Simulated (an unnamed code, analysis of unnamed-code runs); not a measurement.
# LiCl (Fm-3m):V_Li (0), patterns of moments

Aim: which arrangement of moments on the neighbours of V_Li in LiCl (Fm-3m) lies lowest at charge 0? Model: a cell of 54 host atoms with 1 Li taken out, one relaxed structure.

Calculated with the unnamed code; plane-wave PAW DFT, PBE; single point of a defect supercell from a chosen pattern of moments, total moment held; PAW set soft_1.

## Step 1: Set-up

The cell holds 53 atoms: 26 Li and 27 Cl. Cell: a = 10.923 Å, b = 10.923 Å, c = 10.923 Å, α = 60.0°, β = 60.0°, γ = 60.0°. It derives from LiCl (space group Fm-3m). Nearest the centre at fractional (0.667, 0.667, 0.333): Cl44 at 2.67 Å, Cl28 at 2.67 Å, Cl46 at 2.67 Å, Cl32 at 2.67 Å, Cl34 at 2.67 Å, Cl50 at 2.67 Å, Li39 at 3.57 Å, Li9 at 3.57 Å.

The cell's shortest repeat is 10.9 Å.

## Step 2: The first start

Dangling bonds can carry their moments parallel or opposed, and an SCF tends to stay where it starts, so several patterns are tried without symmetry.

Starting moments of +1, −1 or 0 μB sit on Cl44, Cl28, Cl46 and Cl32; their sum is held.

File signs.q0_M1.pbe.0/input.yaml:

```yaml
crystal:
  lattice:
    - [0.0, 7.72382158, 7.72382158]
    - [7.72382158, 0.0, 7.72382158]
    - [7.72382158, 7.72382158, 0.0]
  atoms:
    - { symbol: Li, position: [-0.00051114986, -0.0003494979, 0.00041883935] }
    - { symbol: Cl, position: [0.16656012026, 0.16682585491, 0.16724926178] }
    - { symbol: Li, position: [0.00058242439, 0.00085720911, 0.33102439302] }
    - { symbol: Cl, position: [0.16653916595, 0.16682060723, 0.49939025082] }
    - { symbol: Li, position: [0.000624274, 0.00091890946, 0.66748995938] }
    - { symbol: Cl, position: [0.16646234746, 0.1666916316, 0.83342795514] }
    - { symbol: Li, position: [-0.00042816974, 0.3335389989, 0.00027270818] }
    - { symbol: Cl, position: [0.16651836688, 0.50015165667, 0.1666819021] }
    - { symbol: Li, position: [-0.00660466802, 0.34004674186, 0.33325719026] }
    - { symbol: Cl, position: [0.16654657168, 0.50071679104, 0.49946037859] }
    - { symbol: Li, position: [-0.00042291264, 0.33351502552, 0.66665231115] }
    - { symbol: Cl, position: [0.16659345996, 0.50070098338, 0.83328346221] }
    - { symbol: Li, position: [-0.00667631133, 0.66704138635, 0.00658738121] }
    - { symbol: Cl, position: [0.16663198571, 0.83280343299, 0.16734279608] }
    - { symbol: Li, position: [-0.00658996868, 0.66684415687, 0.33329650292] }
    - { symbol: Cl, position: [0.16670051673, 0.83349552187, 0.49991233596] }
    - { symbol: Li, position: [0.0006078726, 0.66458327981, 0.66747976959] }
    - { symbol: Cl, position: [0.166638807, 0.83281178277, 0.83329052238] }
    - { symbol: Li, position: [0.33322847997, -0.00016339575, 0.00024588191] }
    - { symbol: Cl, position: [0.49996336778, 0.16669251513, 0.1666604717] }
    - { symbol: Li, position: [0.33983469483, -0.00640230467, 0.33328017435] }
    - { symbol: Cl, position: [0.50039260419, 0.16679386585, 0.49950405309] }
    - { symbol: Li, position: [0.33337005508, -0.00028880793, 0.666614051] }
    - { symbol: Cl, position: [0.50040768866, 0.16687665116, 0.83326948971] }
    - { symbol: Li, position: [0.33248808391, 0.33265983846, -0.00075140931] }
    - { symbol: Cl, position: [0.49996590428, 0.50012957342, 0.16679078377] }
    - { symbol: Li, position: [0.33243206852, 0.33265688279, 0.3356384155] }
    - { symbol: Cl, position: [0.4936442704, 0.49398332918, 0.50624858985], spin: 1.0 }
    - { symbol: Li, position: [0.3332756192, 0.33344646919, 0.66652623057] }
    - { symbol: Cl, position: [0.49997972554, 0.50019556301, 0.83316570184] }
    - { symbol: Li, position: [0.33241800332, 0.66909439704, -0.00078760082] }
    - { symbol: Cl, position: [0.49372135773, 0.83975999169, 0.16035364089], spin: -1.0 }
    - { symbol: Li, position: [0.33960386787, 0.66700339234, 0.3331022324] }
    - { symbol: Cl, position: [0.49367917774, 0.83975919261, 0.50621586701] }
    - { symbol: Li, position: [0.33971586097, 0.66703029913, 0.66015288277] }
    - { symbol: Cl, position: [0.50052330961, 0.83282198995, 0.8334071621] }
    - { symbol: Li, position: [0.66679196255, -0.00656042976, 0.00668017897] }
    - { symbol: Cl, position: [0.83262385912, 0.16682098015, 0.16732285274] }
    - { symbol: Li, position: [0.66674140175, -0.00671611961, 0.33325049895] }
    - { symbol: Cl, position: [0.83309842837, 0.16705762277, 0.49992389412] }
    - { symbol: Li, position: [0.66428776655, 0.00085432927, 0.66741220487] }
    - { symbol: Cl, position: [0.83261498755, 0.16682589208, 0.83330103544] }
    - { symbol: Li, position: [0.66892652432, 0.33259950178, -0.00073493312] }
    - { symbol: Cl, position: [0.83952627706, 0.49399036217, 0.16034764093], spin: 1.0 }
    - { symbol: Li, position: [0.66660485981, 0.34005278045, 0.33321665494] }
    - { symbol: Cl, position: [0.83955173663, 0.49390658022, 0.50618277782], spin: 0.0 }
    - { symbol: Li, position: [0.66675211329, 0.34000867431, 0.66009048959] }
    - { symbol: Cl, position: [0.83259142637, 0.50075182195, 0.83337596703] }
    - { symbol: Li, position: [0.66660802835, 0.66684062487, 0.00649226947] }
    - { symbol: Cl, position: [0.83956613014, 0.83977916677, 0.1604260183] }
    - { symbol: Cl, position: [0.83316930762, 0.83344365088, 0.50001863698] }
    - { symbol: Li, position: [0.66660203632, 0.66683240449, 0.6602916978] }
    - { symbol: Cl, position: [0.83322010273, 0.83350666664, 0.83342395079] }
  host:
    repeats: [3, 3, 3]
    atoms:
      - { symbol: Li, position: [0.0, 0.0, 0.0] }
      - { symbol: Cl, position: [0.5, 0.5, 0.5] }
  symmetry: { detect: false }
basis:
  ecutwfc: 420
  xc_grid: 2
hamiltonian:
  xc: pbe
  pseudopotentials: { kind: paw, paw: { folder: soft_1 } }
kpoints:
  mp_grid: { grid: [1, 1, 1] }
magnetization:
  spin_polarized: true
  initial_magnetization: 1
  spin_locking: { lock_magnetization: hard }
scf:
  occupations: { method: fermi_dirac, width: 0.01 }
  max_iter: 60
  lower_state_search: "off"
output:
  forces: true
```

Command:

```sh
> dft run input.yaml --threads 4 --pin off --max-ram 7536MiB --backend cpu --events-out ev --progress --plain --runs-dir out
```

Numbers of over 12 decimals in the logs are rounded to 6 here.

Log:

```text
[... repeated set-up lines and file paths are left out, and long positions are rounded to six places ...]
Engine: dft, aarch64-unknown-linux-gnu
Pseudopotentials: kind: paw
Pseudopotential: Li, paw, valence charge 3, recommended cutoff 420 eV (normal), soft_1/Li.paw
Pseudopotential: Cl, paw, valence charge 7, recommended cutoff 420 eV (normal), soft_1/Cl.paw
Functional definition: PBE
  parameter kappa = 0.804
  parameter beta = 0.066725
  exchange = pbe_x(kappa = kappa, mu = beta*pi^2/3)
  correlation = pbe_c(beta = beta)
Crystal: 53 atoms, lattice volume = 921.567 Å³
Basis set: ecut = 420 eV, 18053 PW (Γ), exchange–correlation on 150×150×150 points (8 copies of the dense FFT grid, shifted against one another)
Bands: 187, of which v1, the nominal top of the filled ones, is band 134 counted from 1 (133 counted from 0)
Symmetry: 1 space group operations
k-points: 1
Non-local potential: Li, projectors of the file, l = 0: 3, l = 1: 2, l = 2: 1
Non-local potential: Cl, projectors of the file, l = 0: 2, l = 1: 2, l = 2: 1
PAW form: soft (Blöchl's): semilocal exchange-correlation on the pseudo side does not see the compensation charge
PAW one-centre angular grid: Li, 110 points (default); XC on 96 Gauss nodes
PAW one-centre angular grid: Cl, 110 points (default); XC on 64 Gauss nodes
Initial density: superposition of atomic densities (chi_scale 0.1, normalization cell, long waves kept (reshape's long-wave potential 0.10 eV rms))
Starting moments: Σ|m| = 3 μB on 3 of 53 sites
Initial wavefunctions: pseudopotential atomic-orbital guess
Functional: x = pbe(κ = 0.804, μ = 0.219515), c = pbe(β = 0.066725)
iter 1 solved again at ethr=2.85e-3 eV; its pass at ethr=3.10e-3 eV (dr2=7.60e0 eV) is discarded
SCF iter   1: F=—  HF=-34560.136225 eV  |F-HF|=—  |Δ(HF+E_count)|=         —  Δρ=1.68e-2 (↑1.68e-2 ↓1.61e-2)  dr2=7.65e0  dr2_m=4.69e-1  M=1.000 μB ∫|m|=1.197 μB  β_m=0.30  ethr=2.85e-3  ⟨swp⟩=25.5  Hψ=5235  notcnv=0  defer=1
preconditioner: auto → Resta (q_TF=auto, 2.219 Å⁻¹)  ε∞=3.1  [insulator: Δε(μ)=0.112 eV  Ē_g=12.456 eV  σ=0.010 eV  W_gap=0.99  n_scr=168 (ndim 8)  ℏωp=17.9 eV  f_vac=0.001  D(μ)=0.75/eV (n_scr^D=0)  ε∞_Penn≈3.1]
spin=Collinear: Resta preconditioning applied to the charge; magnetization (m = ρ↑ − ρ↓) channel mixes plain (no charge-response kernel on spin).
SCF iter   2: F=—  HF=-34560.466604 eV  |F-HF|=—  |Δ(HF+E_count)|=   3.30e-1  Δρ=1.41e-2 (↑1.21e-2 ↓1.41e-2)  dr2=4.02e0  dr2_m=4.74e-1  M=1.000 μB ∫|m|=1.204 μB  β_m=0.30  ethr=2.85e-3  ⟨swp⟩=2.0  Hψ=450  notcnv=0  defer=77
SCF iter   3: F=—  HF=-34560.720624 eV  |F-HF|=—  |Δ(HF+E_count)|=   2.54e-1  Δρ=1.00e-2 (↑9.21e-3 ↓1.00e-2)  dr2=2.33e0  dr2_m=2.22e-1  M=1.000 μB ∫|m|=1.108 μB  β_m=0.30  ethr=1.50e-3  ⟨swp⟩=2.0  Hψ=288  notcnv=0  defer=87
SCF iter   4: F=—  HF=-34560.727183 eV  |F-HF|=—  |Δ(HF+E_count)|=   6.56e-3  Δρ=4.93e-3 (↑4.21e-3 ↓4.93e-3)  dr2=7.24e-1  dr2_m=8.35e-2  M=1.000 μB ∫|m|=1.061 μB  β_m=0.30  ethr=8.73e-4  ⟨swp⟩=3.0  Hψ=474  notcnv=0  defer=88
SCF iter   5: F=—  HF=-34560.745778 eV  |F-HF|=—  |Δ(HF+E_count)|=   1.86e-2  Δρ=5.01e-3 (↑3.10e-3 ↓5.01e-3)  dr2=3.46e-1  dr2_m=1.06e-1  M=1.000 μB ∫|m|=1.061 μB  β_m=0.30  ethr=2.71e-4  ⟨swp⟩=3.0  Hψ=384  notcnv=0  defer=88
SCF iter   6: F=—  HF=-34560.787065 eV  |F-HF|=—  |Δ(HF+E_count)|=   4.13e-2  Δρ=3.57e-3 (↑2.15e-3 ↓3.57e-3)  dr2=2.38e-1  dr2_m=5.22e-2  M=1.000 μB ∫|m|=1.052 μB  β_m=0.30  ethr=1.30e-4  ⟨swp⟩=1.0  Hψ=359  notcnv=0  defer=88
SCF iter   7: F=—  HF=-34560.814589 eV  |F-HF|=—  |Δ(HF+E_count)|=   2.75e-2  Δρ=2.77e-3 (↑1.46e-3 ↓2.77e-3)  dr2=1.79e-1  dr2_m=2.62e-2  M=1.000 μB ∫|m|=1.038 μB  β_m=0.30  ethr=8.91e-5  ⟨swp⟩=2.5  Hψ=393  notcnv=0  defer=88
[...]
SCF iter  12: F=—  HF=-34560.824364 eV  |F-HF|=—  |Δ(HF+E_count)|=   2.96e-3  Δρ=2.03e-4 (↑1.19e-4 ↓2.03e-4)  dr2=3.25e-3  dr2_m=6.89e-5  M=1.000 μB ∫|m|=1.025 μB  β_m=0.49  ethr=6.01e-6  ⟨swp⟩=3.0  Hψ=424  notcnv=0  defer=88
SCF iter  13: F=—  HF=-34560.824641 eV  |F-HF|=—  |Δ(HF+E_count)|=   2.77e-4  Δρ=2.97e-4 (↑8.11e-5 ↓2.97e-4)  dr2=1.77e-3  dr2_m=2.38e-4  M=1.000 μB ∫|m|=1.025 μB  β_m=0.52  ethr=1.22e-6  ⟨swp⟩=2.0  Hψ=386  notcnv=0  defer=88
SCF iter  14: F=—  HF=-34560.824759 eV  |F-HF|=—  |Δ(HF+E_count)|=   1.18e-4  Δρ=1.29e-4 (↑3.74e-5 ↓1.29e-4)  dr2=6.70e-4  dr2_m=2.74e-5  M=1.000 μB ∫|m|=1.025 μB  β_m=0.46  ethr=6.61e-7  ⟨swp⟩=2.0  Hψ=411  notcnv=0  defer=88
SCF iter  15: F=—  HF=-34560.824754 eV  |F-HF|=—  |Δ(HF+E_count)|=   4.83e-6  Δρ=4.76e-5 (↑2.19e-5 ↓4.76e-5)  dr2=6.35e-5  dr2_m=4.48e-6  M=1.000 μB ∫|m|=1.025 μB  β_m=0.48  ethr=2.51e-7  ⟨swp⟩=2.0  Hψ=288  notcnv=0  defer=88
SCF iter  16: F=—  HF=-34560.824621 eV  |F-HF|=—  |Δ(HF+E_count)|=   1.33e-4  Δρ=3.77e-5 (↑1.32e-5 ↓3.77e-5)  dr2=4.47e-5  dr2_m=3.31e-6  M=1.000 μB ∫|m|=1.025 μB  β_m=0.47  ethr=2.38e-8  ⟨swp⟩=2.0  Hψ=456  notcnv=0  defer=88
SCF iter  17: F=—  HF=-34560.824627 eV  |F-HF|=—  |Δ(HF+E_count)|=   6.03e-6  Δρ=2.25e-5 (↑7.28e-6 ↓2.25e-5)  dr2=1.63e-5  dr2_m=9.60e-7  M=1.000 μB ∫|m|=1.025 μB  β_m=0.43  ethr=1.68e-8  ⟨swp⟩=2.0  Hψ=327  notcnv=0  defer=88
SCF iter  18: F=—  HF=-34560.824629 eV  |F-HF|=—  |Δ(HF+E_count)|=   1.99e-6  Δρ=7.96e-6 (↑3.69e-6 ↓7.96e-6)  dr2=1.66e-6  dr2_m=1.36e-7  M=1.000 μB ∫|m|=1.025 μB  β_m=0.55  ethr=6.11e-9  ⟨swp⟩=2.0  Hψ=288  notcnv=0  defer=88
SCF iter  19: F=—  HF=-34560.824630 eV  |F-HF|=—  |Δ(HF+E_count)|=   9.35e-7  Δρ=3.94e-6 (↑1.69e-6 ↓3.94e-6)  dr2=4.35e-7  dr2_m=3.61e-8  M=1.000 μB ∫|m|=1.025 μB  β_m=0.64  ethr=6.21e-10  ⟨swp⟩=2.5  Hψ=412  notcnv=0  defer=88
SCF iter  20: F=-34560.824630 eV  HF=-34560.824630 eV  |F-HF|=1.09e-8  |Δ(HF+E_count)|=   2.36e-7  Δρ=1.12e-6 (↑5.79e-7 ↓1.12e-6)  dr2=3.69e-8  dr2_m=2.11e-9  M=1.000 μB ∫|m|=1.025 μB  ethr=3.75e-11  ⟨swp⟩=3.0  Hψ=1073  notcnv=0
SCF 1 converged in 20 iterations: F = -34560.824630 eV  dr2 = 3.69e-8
[...]
SCF converged after 20 iterations
Stability checked in part: among states of this total moment the steps that led to this state did not find it unstable. No probe was made; neither looks for a lower state of another moment (fixed_total_moment; see scf.lower_state_search)
Magnetization: 1.0000 μB (134.0000 up, 133.0000 down)
Absolute magnetization: 1.0255 μB (∫|ρ↑−ρ↓|, with the PAW one-centre terms)
Spin contamination: 0.0001 ħ² per cell (⟨S²⟩ above its minimum at these occupations)
Per-site moments (μB) at R_I (Å): [(0.000580563, 1.018888), (0.025426, 1.057062), (0.000227633, 1.056738), [... 50 left out ...]
Free energy (F): -34560.824630 eV
Harris-Foulkes:  -34560.824630 eV  (|F-HF|=1.09e-8)
Internal energy: -34560.805226 eV  (E = F + TS)
E sigma→0 (E₀):  -34560.814928 eV
Entropy (-TS):   -0.019404 eV (-0.366 meV/atom)
Fermi energy:    1.556090 (↑ 4.655990, ↓ 1.556090) eV
--- Per-component energies (eV) ---
  E_band       = -2755.983942
  E_kinetic    = 4574.309757
  E_local      = -8946.915480  (includes V_loc(G=0)·N_el)
  E_nonlocal   = 330.129303
  E_hartree    = 2649.242035
  E_xc         = -3156.553450
  E_vxc        = -3474.654978  (∫ρ·V_xc dr)
  E_paw        = -18425.515132  (= ΣΔE_a)
  E_vpaw       = -537.345443  (= ΣTr[D̂ρ^β])
  E_aug_tail   = 0.009322  (compensation charges beyond the density's cutoff)
  E_ewald      = -11585.511581
  E_smearing   = -0.019404  (= −TS)
  E_closure    = 0.000000  (closes the sum)
  Σ components = -34560.824630   (vs F -34560.824630, Δ=0.00e0)
--- Forces (eV/Å), atoms counted from 1 ---
  atom   1  Li     0.00058643     0.00018405    -0.00000823
  atom   2  Cl    -0.00256324    -0.00243724    -0.00072546
  [... 6 atoms left out ...]
  atom   9  Li    -0.00218881     0.00257677     0.00002676
  [... 3 atoms left out ...]
  atom  13  Li    -0.00438217     0.00029777     0.00123472
  [... 14 atoms left out ...]
  atom  28  Cl    -0.00109198    -0.00111969    -0.00045024
  [... 3 atoms left out ...]
  atom  32  Cl     0.00037503    -0.00025040    -0.00030613
  [... 1 atom left out ...]
  atom  34  Cl    -0.00011962     0.00058867    -0.00005184
  [... 4 atoms left out ...]
  atom  39  Li     0.00487306    -0.00058984     0.00282321
  [... 4 atoms left out ...]
  atom  44  Cl    -0.00014738     0.00010742    -0.00047535
  atom  45  Li    -0.00204585     0.00041887    -0.00295694
  atom  46  Cl     0.00129856     0.00025266    -0.00000796
  [... 3 atoms left out ...]
  atom  50  Cl    -0.00133045    -0.00016436    -0.00147225
  [... 3 atoms left out ...]
  max |Σ_I F_I| component: 2.66e-5 eV/Å
```

The job ended after 18 s (4 threads of Arm Neoverse V1, shared host; peak memory 1.3 GiB).

The column dr2 measures how far the density is from self-consistency, as an energy; F and HF (Harris–Foulkes) agree once it is small.

## Step 3: All starts

The runs differ in the starting moments and the total held.

| functional | start | total (μB) | E = F + TS over the lowest (eV) | Cl44 | Cl28 | Cl46 | Cl32 | ∫\|m\| (μB) |
| --- | --- | --- | --- | --- | --- | --- | --- | --- |
| PBE | 1 1 0 -1 | 1 | 0.000 | 0.06 | 0.06 | 0.06 | 0.06 | 1.03 |
| PBE | 1 1 1 0 | 3 | 6.234 | 0.09 | 0.10 | 0.09 | 0.09 | 3.00 |
| PBE | 1 0 -1 1 | 1 | 0.000 | 0.06 | 0.06 | 0.06 | 0.06 | 1.03 |
| PBE | 0 0 1 0 | 1 | 0.000 | 0.06 | 0.06 | 0.06 | 0.06 | 1.03 |
| PBE | 0 0 0 1 | 1 | 0.000 | 0.06 | 0.06 | 0.06 | 0.06 | 1.03 |
| PBE | 1 1 0 1 | 3 | 6.234 | 0.09 | 0.10 | 0.09 | 0.09 | 3.00 |

## Step 4: Summary of results

| Property | Result |
| --- | --- |
| lowest total moment (PBE) | 1 μB |
| next total moment (PBE) | 3 μB, 6.234 eV higher |

What this shows: Under PBE the 6 starts end in 2 distinct energies; a total of 1 μB lies lowest, 6.234 eV under 3 μB. In the lowest state the spheres of these neighbours hold 0.24 of the 1 μB, so most of the spin lies outside them or farther off. All runs stand on the structure relaxed at a total moment of 1 μB, which favours that state; relaxing each could change the order of states within some tenths of an eV. The smearing term reaches 19 meV, since levels at the Fermi energy are partly filled, so differences of that size aren't settled. Limits: sampling at the zone centre alone can move energies of charged and open-shell states by tenths of an eV or more in cells of this size; PBE makes the gap too small and tends to spread out bound carriers.

[Logs are printed without paths, hosts, clocks, repeated set-up lines and the standing remarks that a program may print on its own settings, such as how far it seeks lower states.]

[Hosts, paths, dates, database ids (printed as entryN), source tags and the programs' standing remarks are cut or masked in the printed files.]

[For some hosts the program warned that the k-mesh of the response run may be too coarse for force constants and the static dielectric constant; such warnings are not shown here.]
